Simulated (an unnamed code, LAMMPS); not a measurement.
## Glassy 57SiO2-27Al2O3-16BaO (mol %) (149 atoms): a reference run and its variants

Density of this cell: 3.04 g/cm³. The cell holds 149 atoms: 25 Si, 24 Al, 7 Ba and 93 O. Its edges and angles: a = 12.759 Å, b = 12.759 Å, c = 12.759 Å, α = 90.0°, β = 90.0°, γ = 90.0°. 149 atoms (25 Si, 24 Al, 7 Ba, 93 O) placed at random at 3.04 g/cm³, melted at 4000 K for 10 ps at fixed volume with the Morse and Coulomb pair potential with partial charges (Pedone, Malavasi, Menziani, Cormack and Segre, J. Phys. Chem. B 110, 11780 (2006)). Quenched from 4000 K to 300 K at 25 K/ps and fixed volume, held 5 ps.

Geometry: as built.

Reference run: Kohn-Sham DFT, PBE, PAW (set soft_2), plane waves (unnamed code), cutoff 420 eV, Γ point, fixed occupations.

```
r.m.s. force component                           : 1.205 eV/Å
pressure                                         : 3.881 GPa
gap (highest filled to lowest empty level) : 3.024 eV
SCF cycles                                       : 9
time                                             : 70 s on 4 threads of Arm Neoverse V1, shared host
```

**Question.** The same geometry is run again with each of these changes. How far do the results move, and how long does each run take?
- cutoff 200 eV
- k-mesh 2×2×2
- charge -1 (smearing 0.025 eV, spin polarised)
- functional BLYP

Differences are against the plane-wave reference (Kohn-Sham DFT, PBE, PAW (set soft_2), plane waves), whose r.m.s. force component is 1.20 eV/Å. Energies are set beside the reference only for runs with its functional, potentials and electron count. The program adds a Pulay correction for the finite basis to its stress, so pressure follows the cutoff otherwise than in a code without one. Times are for 4 threads of Arm Neoverse V1, shared host. The reference's time includes grids, which some other runs skip.

```tsv
run	Δ force, r.m.s. (meV/Å)	share of r.m.s. force (%)	Δ energy (meV/atom)	Δ pressure (GPa)	Δ gap (eV)	cycles	time	host memory (GiB)
reference	-	-	-	-	-	9	70 s	3.2
cutoff 200 eV	373	31.0	4287	4.10	-0.344	11	31 s	1.3
k-mesh 2×2×2	1.27	0.106	-0.283	0.0047	0.0013	9	37 min	7.0
charge -1 (smearing 0.025 eV, spin polarised)	86.3	7.16	-	-	-	16	2.5 min	5.3
functional BLYP	36.1	3.00	-	1.64	0.0509	10	66 s	3.2
```

The change to functional BLYP moves the forces by 36 meV/Å r.m.s. (3.0 %). Among numerical settings the force difference runs from 1.3 meV/Å (k-mesh 2×2×2) to 373 meV/Å (cutoff 200 eV). 

[Logs are printed without paths, hosts, clocks, repeated set-up lines and the standing remarks that a program may print on its own settings, such as how far it seeks lower states.]

[Hosts, paths, dates, database ids (printed as entryN), source tags and the programs' standing remarks are cut or masked in the printed files.]
